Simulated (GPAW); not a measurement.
# Angle-resolved view of monolayer T-HfS2, strain +2 %, part 2 of 2

How far below the vacuum do the levels of monolayer T-HfS2, strain +2 % lie, and where along the normal do they sit? Spin–orbit coupling is left out of the bands unless a step names it.

GPAW 26.7.0; DFT, PBEsol, PAW datasets of GPAW, plane waves, scalar-relativistic.

So far, gap on the k-mesh (eV): step 2 (relaxing the atoms) 1.48.

## (3) Bands by layer

The main run: bands along the zone's path, the DOS and the planar potential.

File run.py:

```python
import json
import numpy as np
from ase import Atoms
from ase.parallel import paropen
from gpaw import GPAW, PW, FermiDirac, Mixer, MixerDif, setup_paths

setup_paths.insert(0, '.')
atoms = Atoms(['S', 'Hf', 'S'],
              cell=[[3.712457, 0.0, 0.0], [-1.856229, 3.215082, 0.0], [0.0, 0.0, 17.858806]],
              scaled_positions=[[0.333334, 0.666667, 0.578007], [-0.0, 0.0, 0.5], [0.666666, 0.333333, 0.421993]],
              pbc=(True, True, True))
params = dict(mode=PW(420),
              xc='PBEsol',
              kpts={'size': (12, 12, 1), 'gamma': True},
              occupations=FermiDirac(0.02),
              nbands=-8,
              maxiter=200,
              txt='gs.txt',
              mixer=Mixer(0.05, 8, 80))
atoms.calc = calc = GPAW(**params)
atoms.get_potential_energy()
ef = calc.get_fermi_level()
nk, ns = len(calc.get_ibz_k_points()), calc.get_number_of_spins()
out = dict(free=atoms.get_potential_energy(force_consistent=True), ef=ef, nel=calc.get_number_of_electrons(), cell=atoms.cell[:], frac=atoms.get_scaled_positions(wrap=False),
           eig=[[calc.get_eigenvalues(k, s) for k in range(nk)] for s in range(ns)], forces=atoms.get_forces(apply_constraint=False))
out['v'] = calc.get_electrostatic_potential().mean(axis=(0, 1))
out['site_potential'] = calc.get_atomic_electrostatic_potentials()
dos = calc.dos(shift_fermi_level=False)
e = ef + np.arange(-30, 12, 0.05)
out['e'], out['dos'] = e - ef, dos.raw_dos(e, width=0.12)
kpts = [[0.333333, 0.333333, 0.0], [0.316667, 0.316667, 0.0], [0.3, 0.3, 0.0], [0.283333, 0.283333, 0.0], ..., [0.35, 0.3, 0.0]]  # list cut here
bands = calc.fixed_density(kpts=kpts, symmetry='off', txt='bands.txt', convergence={'bands': -2})
out['band_e'] = [[bands.get_eigenvalues(k, s) for k in range(len(kpts))] for s in range(ns)]
bands.write('bands.gpw', mode='all')
with paropen('out.json', 'w') as f:
    json.dump(out, f, default=lambda a: a.tolist())
```

Started as:

```console
$ gpaw-setup -f PBEsol S > setup.log
$ gpaw-setup -f PBEsol Hf > setup.log
$ OMP_NUM_THREADS=1 mpirun -n 2 gpaw python run.py > run.log
```

Numbers of over 12 decimals in the logs are rounded to 6 here.

Log:

```text
__  _  _
 | _ |_)|_||  |
 |__||  | ||/\| - 26.7.0

units:  Angstrom and eV
cores:  2
OpenMP: True

Versions:

Paths:
        _gpaw.cpython-312-x86_64-linux-gnu.so

Git-hashes:

OMP_NUM_THREADS: 1

Environment variables:
  GPAW_CPUPY:          False
  GPAW_DEBUG:          False
  GPAW_MPI_BACKEND:    cgpaw
  GPAW_MPI_OPTIONS:    None
  GPAW_NO_C_EXTENSION: False
  GPAW_NO_GPU_MPI:     False
  GPAW_TRACE:          False
  GPAW_USE_GPUS:       False

Input parameters:
  mode=PW(ecut=420.0),
  kpts=MonkhorstPack(size=(12, 12, 1), gamma=True),
  maxiter=200,
  mixer=Pulay(name='pulay', nmaxold=8, beta=0.05, weight=80, sigma=0.015, g_ss=None),
  nbands=-8,
  occupations=Occupations(name='fermi-dirac', width=0.02, fixmagmom=False),
  xc=XC(name='PBEsol')

Diagonalizing LCAO Hamiltonian
Converting LCAO to pw mode

        S

       Hf
            S

Atoms  # Å, Bohr magnetons
|   | symbol |        x |        y |         z |    initial magnetic moments |
|---|--------|----------|----------|-----------|-----------------------------|
| 0 |      S | 0.000002 | 2.143389 | 10.322515 | ( 0.0000,  0.0000,  0.0000) |
| 1 |     Hf | 0.000000 | 0.000000 |  8.929403 | ( 0.0000,  0.0000,  0.0000) |
| 2 |      S | 1.856226 | 1.071693 |  7.536291 | ( 0.0000,  0.0000,  0.0000) |

Unit cell  # Å
| periodic |         x |        y |         z |   lengths |     angles |
|----------|-----------|----------|-----------|-----------|------------|
|      yes |  3.712457 | 0.000000 |  0.000000 |  3.712457 |  90.000000 |
|      yes | -1.856229 | 3.215082 |  0.000000 |  3.712457 |  90.000000 |
|      yes |  0.000000 | 0.000000 | 17.858806 | 17.858806 | 120.000007 |

Number of symmetries: 2
Symmetry operations  # r_c * U_cc + t_c -> r_c
|   | kind |            matrix            |
|---|------|------------------------------|
| 0 |  E   |  1, 0, 0,  0, 1, 0,  0, 0, 1 |
| 1 |  i   | -1, 0, 0,  0,-1, 0,  0, 0,-1 |

BZ-sampling:
  Number of BZ points: 144
  Number of IBZ points: 74

  Monkhorst-Pack size: [12, 12, 1]
  Monkhorst-Pack shift: [0.041667, 0.041667, 0.0]

K-points  # in reciprocal-cell coordinates
|     |                                coordinates |     weight |
|-----|--------------------------------------------|------------|
|   0 | ( -0.00000000,  -0.00000000,   0.00000000) | 0.00694444 |
|   1 | ( -0.00000000,   0.08333333,   0.00000000) | 0.01388889 |
|   2 | ( -0.00000000,   0.16666667,   0.00000000) | 0.01388889 |
|   3 | ( -0.00000000,   0.25000000,   0.00000000) | 0.01388889 |
|   4 | ( -0.00000000,   0.33333333,   0.00000000) | 0.01388889 |
|   5 | ( -0.00000000,   0.41666667,   0.00000000) | 0.01388889 |
|   6 | ( -0.00000000,   0.50000000,   0.00000000) | 0.00694444 |
|   7 | (  0.08333333,  -0.41666667,   0.00000000) | 0.01388889 |
|   8 | (  0.08333333,  -0.33333333,   0.00000000) | 0.01388889 |
|   9 | (  0.08333333,  -0.25000000,   0.00000000) | 0.01388889 |
| ... |                                            |            |
|  73 | (  0.50000000,   0.50000000,   0.00000000) | 0.00694444 |

Plane wave coefficients: 4177
Cutoff: 420.0 eV

Spin-components: 1 (collinear spins)
Bands:           20
Projectors:      16
Spin-degeneracy: 2
Datatype:        complex128

  Storage: CPU
  Wave functions: 98_864_000 bytes (49_432_000 per core)
  Projectors: 113_693_600 bytes (56_846_800 per core)

Parallelization:
  kpt:    2
  domain: 1
  band:   1

Density:
  Valence electrons: 24.0
  Components: 1
  Grid points: [18 18 90]
  Charge: 0.0  # |e|

Potential:
  Grid points: [18 18 90]

species:
  S:
    name:    Sulfur
    Z:       16.0
    valence: 6
    core:    10
    charge:  0.0  # [|e|]
    compensation charges:
      type: gauss
      rc: 0.24  # [Å]
      lmax: 2
    cutoffs:
      filter: 1.77  # [Å]
      core: 1.66  # [Å]
    projectors
    | kind |    occ | energy [eV] | rcut [Å] |
    |------|--------|-------------|----------|
    |   3s |  2.000 |     -17.192 |    0.974 |
    |   3p |  4.000 |      -6.978 |    0.979 |
    |    s |        |      10.020 |    0.974 |
    |    p |        |      20.234 |    0.979 |
    |    d |        |       0.000 |    0.900 |

    Using partial waves for S as LCAO basis

  Hf:
    name:    Hafnium
    Z:       72.0
    valence: 12
    core:    60
    charge:  0.0  # [|e|]
    compensation charges:
      type: gauss
      rc: 0.41  # [Å]
      lmax: 2
    cutoffs:
      filter: 2.36  # [Å]
      core: 4.02  # [Å]
    projectors
    | kind |    occ | energy [eV] | rcut [Å] |
    |------|--------|-------------|----------|
    |   5s |  2.000 |     -66.855 |    1.397 |
    |   6s |  2.000 |      -5.120 |    1.397 |
    |   5p |  6.000 |     -35.615 |    1.307 |
    |   6p |  0.000 |      -1.375 |    1.307 |
    |   5d |  2.000 |      -2.724 |    1.334 |
    |    d |        |      24.487 |    1.334 |

    Using partial waves for Hf as LCAO basis

Reference energy: -431442.773977  # eV

eigensolver:
  PPCG
  Converge bands: occupied
  niter=2

density mixing:
  Pulay-Mixer
  Linear mixing parameters: 0.05
  Old densities: 8
  Fourier metric: weight=80, sigma=0.015

occupation numbers:
  Fermi-Dirac:
    width: 0.0200  # eV

poisson solver:
  ecut: 3360.0  # eV

xc functional:
  name: PBEsol with 2 nearest neighbor stencil

Initialization done in: 4.448 s

convergence criteria:
- Maximum [total energy] change in last 3 cyles: 0.0005 eV / valence electron
- Maximum integral of absolute [dens]ity change: 0.0001 electrons / valence electron
- Maximum integral of absolute [eigenst]ate change: 4e-08 eV^2 / valence electron
maximum number of iterations: 200

SCF iterations
|iter     |     time |      energy | eigst |  dens |
|---------|----------|-------------|-------|-------|
|iter:   1|          |  -22.311495 | -0.07 |       |
|iter:   2|          |  -22.121746 | -1.58 | -1.01 |
|iter:   3|          |  -21.492784 | -1.31 | -1.07 |
|iter:   4|          |  -21.463382 | -2.31 | -1.38 |
|iter:   5|          |  -21.445896 | -2.12 | -1.47 |
|iter:   6|          |  -21.480007 | -2.36 | -1.72 |
|iter:   7|          |  -21.447891 | -2.69 | -1.83 |
|iter:   8|          |  -21.447537 | -3.82 | -2.62 |
|iter:   9|          |  -21.446933c| -3.99 | -2.71 |
|iter:  10|          |  -21.446937c| -4.88 | -3.29 |
|iter:  11|          |  -21.446924c| -5.49 | -3.45 |
|iter:  12|          |  -21.446924c| -6.09 | -4.18c|
|iter:  13|          |  -21.446924c| -6.63 | -4.46c|
|iter:  14|          |  -21.446924c| -7.03 | -4.67c|
|iter:  15|          |  -21.446924c| -7.48c| -5.14c|

Converged in 15 steps
SCF loop duration: 89.954 s (5.997 s/step)
Energy contributions relative to reference atoms: (reference = -431442.773977)

Energy contributions:
  Kinetic:          14.205349
  Coulomb:         -17.754069
  Zero:             -0.334093
  External:          0.000000
  Xc:              -17.564110
  Entropy:           0.000000
  Spinorbit:         0.000000
  ----------------------------
  Free energy:     -21.446924
  Extrapolated:    -21.446924

dipole moment: (-6.754952, -11.699923, -0.000071)  # |e|*Ang

Fermi level: -2.190
Eigenvalues  # (at kpt = [-0.000, -0.000, 0.000])
| band index |      eig [eV] | occ [0-2] |
|------------|---------------|-----------|
|          0 |       -64.709 |     2.000 |
|        ... |               |           |
|          4 |       -15.538 |     2.000 |
|          5 |       -14.072 |     2.000 |
|          6 |        -6.668 |     2.000 |
|          7 |        -5.593 |     2.000 |
|          8 |        -5.593 |     2.000 |
|          9 |        -3.526 |     2.000 |
|         10 |        -2.901 |     2.000 |
|         11 |        -2.901 |     2.000 |
|         12 |        -0.880 |     0.000 |
|         13 |        -0.880 |     0.000 |
|         14 |         0.027 |     0.000 |
|         15 |         2.531 |     0.000 |
|         16 |         2.996 |     0.000 |
|         17 |         2.996 |     0.000 |
|         18 |         3.063 |     0.000 |
|         19 |         3.772 |     0.000 |

Gap: 1.489 eV
Transition (v -> c):
  (s=0, k=0, n=11, [-0.00, -0.00, 0.00]) -> (s=0, k=67, n=12, [0.50, -0.00, 0.00])
Direct/indirect transitions are different
Direct gap: 2.020 eV
Transition at: (s=0, k=0, n=11, [-0.00, -0.00, 0.00])

Forces  # eV/Ang
|        x |        y |        z |
|----------|----------|----------|
| -0.00002 |  0.00002 |  0.00609 |  # S    0
|  0.00000 |  0.00000 |  0.00000 |  # Hf   1
|  0.00002 | -0.00002 | -0.00609 |  # S    2

Force computation time: 0.363  # s

timing:  # [seconds]
  Total:  148.566  # ━━━━━━━━━━━━━━━━━━━━━━━━━━━━━━━━━━━━━━━━━━━━━━━━━━━━━━━━
  Init:     3.761  # ━╸
  SCF:     89.954  # ━━━━━━━━━━━━━━━━━━━━━━━━━━━━━━━━━━
  Forces:   0.363  #

Max RSS: 360.531  # MiB
```

Run time: 2.5 min. Hardware: 2 MPI ranks of Intel Xeon at 2.80GHz (Skylake/Cascade Lake), shared host.

This step gave:

* free energy: -21.45 eV
* Fermi energy: -2.190 eV
* gap on the k-mesh: 1.489 eV
* ionisation potential, upper face: 6.542 eV
* upper vacuum level less the lowest empty level (Kohn–Sham affinity): 5.052 eV
* ionisation potential, lower face: 6.542 eV

A(k,E), total over k along the path and E. Zero: valence-band maximum.

Ten even steps from '0' (0.02 eV⁻¹) to '9' (3.16 eV⁻¹), each cell a mean:
```
011233565432223433310000000110
000011111100000111111111100000
433333332100000012345666654444
555431113331112344443222234455
333455443233333342100000001223
221223446676566421100000013322
000000001123432223333322321000
000000000000000000011111100000
000000000001110000000000000000
000001223346774332210000000000
000133324686558654443211111000
334321244421111322345677754433
987555433100000132112333456789
223576543222222235777666677422
244434445566666654444444443442
865556666432223456532111112368
334331111123332111133110012333
000000000000000000001233332100
000000000000000000000000000000
000000000000000000000000000000
000000000000000000000000000000
000000000000000000000000000000
```
Columns: k along the path (Å⁻¹) from 0 to 2.67; rows upwards: E (eV) from -6.99 to 5.30.

A(k,E), top over k along the path and E. Zero: valence-band maximum.

Ten even steps from '0' (0.01 eV⁻¹) to '9' (1.00 eV⁻¹), each cell a mean:
```
001223455432223333310000000000
000001111100000111000000000000
111011121000000011222111111111
222211012221112332211000001122
111233321123332221000000000111
001111223332222211000000012110
000000000011111112222222220000
000000000000000000000111000000
000000000001110000000000000000
000001223347874332210000000000
000233324685458654443211110000
334321233421111322345677754433
986554433100000132112233356789
223566542111111125666656666422
234333443444444433444444433432
764445554322122345432111112357
233321101122222111122100011333
000000000000000000001222222100
000000000000000000000000000000
000000000000000000000000000000
000000000000000000000000000000
000000000000000000000000000000
```
Columns: k along the path (Å⁻¹) from 0 to 2.67; rows upwards: E (eV) from -6.99 to 5.30.

A(k,E), middle over k along the path and E. Zero: valence-band maximum.

Ten even steps from '0' (0.01 eV⁻¹) to '9' (1.50 eV⁻¹), each cell a mean:
```
001122343221012222210000000000
000111110000000011011111111000
445554321000000001347899986544
555431112110001123544333345555
333444432111111332100000001133
221122345666566421000000012222
000000000113432122222111210000
000000000000000000000011000000
000000000000000000000000000000
000000011111111111000000000000
000011101222122211111100000000
111100011100000100111222222111
443221111000000010001111222344
011233221111111112333333333110
112112223444444432222111111211
332233444322122344321000001123
111110000112222110111100001111
000000000000000000000111111000
000000000000000000000000000000
000000000000000000000000000000
000000000000000000000000000000
000000000000000000000000000000
```
Columns: k along the path (Å⁻¹) from 0 to 2.67; rows upwards: E (eV) from -6.99 to 5.30.

Peaks of A(k,E) at the labelled points: for each region the eleven nearest the zero at most, each over 6 % of that point's highest, and the highest may be left out; weight and spread sum the levels within three half widths or 0.3 eV, so near peaks share levels. Peaks of the spectral function, the first 40 of 50 rows:

```tsv
point	weight on	E (eV)	A (1/eV)	weight near the peak	rms spread of levels (eV)
K	total	-3.31	3.648	3	0.167
K	total	-1.61	4.816	3	0.015
K	total	2.59	1.73	1	0
K	total	3.65	3.273	2	0
K	top	-3.31	1.01	0.841	0.169
K	top	-1.61	1.535	0.96	0.016
K	top	2.59	0.238	0.135	0
K	top	3.65	0.466	0.282	0
K	middle	-3.31	0.778	0.61	0.16
K	middle	-1.61	1.029	0.637	0.009
K	middle	2.59	0.898	0.523	0
K	middle	3.65	1.737	1.067	0
Γ	total	-3.77	1.72	1	0
Γ	total	-2.69	3.278	2	0
Γ	total	-0.61	1.955	1	0
Γ	total	-0.01	3.394	2	0
Γ	total	2.01	3.31	2	0
Γ	total	2.93	1.787	1	0
Γ	top	-3.77	0.461	0.272	0
Γ	top	-2.69	0.685	0.414	0
Γ	top	-0.61	0.561	0.276	0
Γ	top	-0.01	1.196	0.719	0
Γ	top	2.03	0.386	0.217	0
Γ	top	2.93	0.492	0.289	0
Γ	middle	-3.77	0.656	0.386	0
Γ	middle	-2.69	1.128	0.691	0
Γ	middle	-0.63	0.417	0.234	0
Γ	middle	-0.01	0.287	0.142	0
Γ	middle	2.01	1.647	1.024	0
Γ	middle	2.91	0.291	0.128	0
M	total	-4.57	1.647	1	0
M	total	-2.83	1.966	2	0.254
M	total	-2.31	2.352	3	0.344
M	total	-2.05	2.298	2	0.164
M	total	-1.09	3.321	2	0.014
M	total	1.49	1.656	1	0
M	total	3.83	3.115	2	0.039
M	top	-4.57	0.432	0.261	0
M	top	-2.83	0.631	0.604	0.253
M	top	-2.31	0.662	0.888	0.351
```

From the valence-band maximum. Planar mean, electrostatic potential against z:

```tsv
z (Å)	planar mean, electrostatic potential (eV)
0.0	6.54
0.5	6.54
1.0	6.54
1.5	6.54
2.0	6.54
2.5	6.54
3.0	6.54
3.5	6.54
4.0	6.54
4.5	6.54
5.0	6.53
5.5	6.48
6.0	6.24
6.5	5.04
7.0	-0.340
7.5	-12.1
8.0	-6.62
8.5	-9.95
9.0	-15.5
9.5	-7.60
10.0	-8.53
10.5	-9.53
11.0	2.01
11.5	5.60
12.0	6.35
12.5	6.50
13.0	6.53
13.5	6.54
14.0	6.54
14.5	6.54
15.0	6.54
15.5	6.54
16.0	6.54
16.5	6.54
17.0	6.54
17.5	6.54
```

The DOS has structure finer than the step of the table below, so its rows give means over 0.5 eV, whole bins alone (the curve runs from -13.9 to 5.61 eV). Peaks (eV: height): -11.19: 8.22, -3.19: 5.33, -2.39: 5.07, -0.99: 3.99, -0.29: 2.53, 2.31: 2.85, 3.81: 6.38.

The DOS by E, zero at the valence-band maximum; means over each step:

E (eV), DOS (states/eV/cell) and a bar:
```
    -13.5       0.00 
    -13.0       0.01 
    -12.5       0.55 ####
    -12.0       1.01 ########
    -11.5       3.84 #############################
    -11.0       2.59 ###################
    -10.5       0.00 
    -10.0       0.00 
     -9.5       0.00 
     -9.0       0.00 
     -8.5       0.00 
     -8.0       0.00 
     -7.5       0.00 
     -7.0       0.00 
     -6.5       0.00 
     -6.0       0.00 
     -5.5       0.00 
     -5.0       0.01 
     -4.5       0.71 #####
     -4.0       1.51 ###########
     -3.5       2.49 ###################
     -3.0       3.62 ###########################
     -2.5       3.59 ###########################
     -2.0       4.03 ##############################
     -1.5       2.34 #################
     -1.0       2.91 ######################
     -0.5       2.15 ################
      0.0       0.65 #####
      0.5       0.00 
      1.0       0.00 
      1.5       0.73 #####
      2.0       1.99 ###############
      2.5       1.88 ##############
      3.0       1.31 ##########
      3.5       3.05 #######################
      4.0       3.04 #######################
      4.5       0.01 
      5.0       1.49 ###########
```

Electrostatic potential energy averaged over the atom's compensation charge by atom:

```tsv
atom	electrostatic potential energy averaged over the atom's compensation charge (eV)
S1	-189
Hf2	-97
S3	-189
```

States with weight above 0.08 nearest the zero at K of the zone, within the window kept, -4.6 to 5.3 eV (levels that the program groups as degenerate share a row):

```tsv
E (eV)	weight, total	weight, top	weight, middle
-3.65	1.00	0.29	0.17
-3.29	2.00	0.55	0.43
-1.62	2.00	0.58	0.58
-1.58	1.00	0.38	0.05
2.59	1.00	0.14	0.52
3.65	2.00	0.28	1.07
```

States with weight above 0.08 nearest the zero at Γ of the zone, within the window kept, -4.6 to 5.3 eV (levels that the program groups as degenerate share a row):

```tsv
E (eV)	weight, total	weight, top	weight, middle
-3.77	1.00	0.27	0.39
-2.69	2.00	0.41	0.69
-0.62	1.00	0.28	0.23
0.00	2.00	0.72	0.14
2.02	2.00	0.22	1.02
2.93	1.00	0.29	0.13
```

States with weight above 0.08 nearest the zero at M of the zone, within the window kept, -4.6 to 5.3 eV (levels that the program groups as degenerate share a row):

```tsv
E (eV)	weight, total	weight, top	weight, middle
-4.58	1.00	0.26	0.25
-2.85	1.00	0.33	0.16
-2.34	1.00	0.27	0.19
-2.01	1.00	0.28	0.30
-1.10	1.00	0.33	0.13
-1.07	1.00	0.32	0.22
1.49	1.00	0.23	0.28
3.80	1.00	0.06	0.70
3.88	1.00	0.03	0.80
```

The largest force component on a free atom is 0.006 eV/Å, so the atoms are at rest for these settings too.

## (4) Summary of results

| Property | Result |
| --- | --- |
| ionisation potential | 6.54 eV |
| electron affinity (Kohn–Sham) | 5.05 eV |

The valence top of monolayer T-HfS2, strain +2 % lies 6.54 eV below the vacuum and the lowest empty level 5.05 eV. The gap on the path is indirect, from Γ to M. The structure comes from a computed Materials Project entry, not from a measurement. The strain counts from the parent's lattice, not from this functional's own. Spin–orbit coupling is left out, which matters for the heavy atoms here. The affinity uses the Kohn–Sham gap, which is too small, so the true affinity is lower and the true ionisation potential usually higher.

[Logs are printed without paths, hosts, clocks, repeated set-up lines and the standing remarks that a program may print on its own settings, such as how far it seeks lower states.]

[Hosts, paths, dates, database ids (printed as entryN), source tags and the programs' standing remarks are cut or masked in the printed files.]

[Maps of the electrostatic potential energy from the unnamed code leave out the sawtooth potential of an applied field or a dipole correction, so their vacuum need not be flat; work functions include it.]
